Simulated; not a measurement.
**BaF2 (Fm-3m): least direct gap against volume**

The cell of BaF2 (Fm-3m) is scaled evenly and the response computed anew at each volume, on one mesh. The atoms keep their fractional positions.

Cell: a, b, c = 4.384, 4.384, 4.384 Å (primitive vectors), 3 atoms.

Method: PBE, independent particles, k-mesh 6×6×6 with interpolation inside its cells, Gaussian parameter 0.1 eV.

Launch of the response step: `dft run input.yaml --threads 4 --pin off --max-ram 8192MiB --backend cpu --events-out ev --progress --plain --runs-dir out`. The series took 27 s in all, on 4 threads of Intel(R) Xeon(R) 6975P-C (Granite Rapids), with other jobs on the host.

| V/V₀ | V (Å³, primitive cell) | least direct gap (eV) |
| --- | --- | --- |
| 0.94 | 56.01 | ? |
| 0.96 | 57.20 | 7.135 |
| 0.98 | 58.39 | 7.029 |
| 1.00 | 59.58 | 6.926 |
| 1.02 | 60.78 | 6.827 |
| 1.04 | 61.97 | 6.730 |
| 1.06 | 63.16 | 6.636 |

For small changes the quantity should be close to linear in ln V.

Working, on the rows shown:

| x = ln(V/V₀) | y = least direct gap |
| --- | --- |
| -0.040822 | 7.135 |
| -0.0202027 | 7.029 |
| 0 | 6.926 |
| 0.0198026 | 6.827 |
| 0.0392207 | 6.73 |
| 0.0582689 | 6.636 |

Means: x̄ = 0.0093779, ȳ = 6.8805. Σ(x − x̄)(y − ȳ) = -0.0346, Σ(x − x̄)² = 0.006873. Slope = -0.0346 / 0.006873 = -5.034; intercept = ȳ − slope · x̄ = 6.9277. The line misses the rows shown by at most 0.0018 eV.

Problem. Predict the last column of the withheld row from the fit.

Solution. At x = -0.061875 the line gives y = 7.2392 eV. The run gave 7.244 eV, so the extrapolation is off by 0.0048 eV, 0.8 % of the range in the table.

Between the rows on either side of x = 0 the slope is (6.827 − 7.029) / (0.019803 − (-0.020203)) = -5.049. That is a volume deformation potential of -5.0 eV: the least direct gap on this mesh widens by 50 meV for each per cent of compression. PBE gaps are as a rule too small. Spin-orbit coupling is left out.
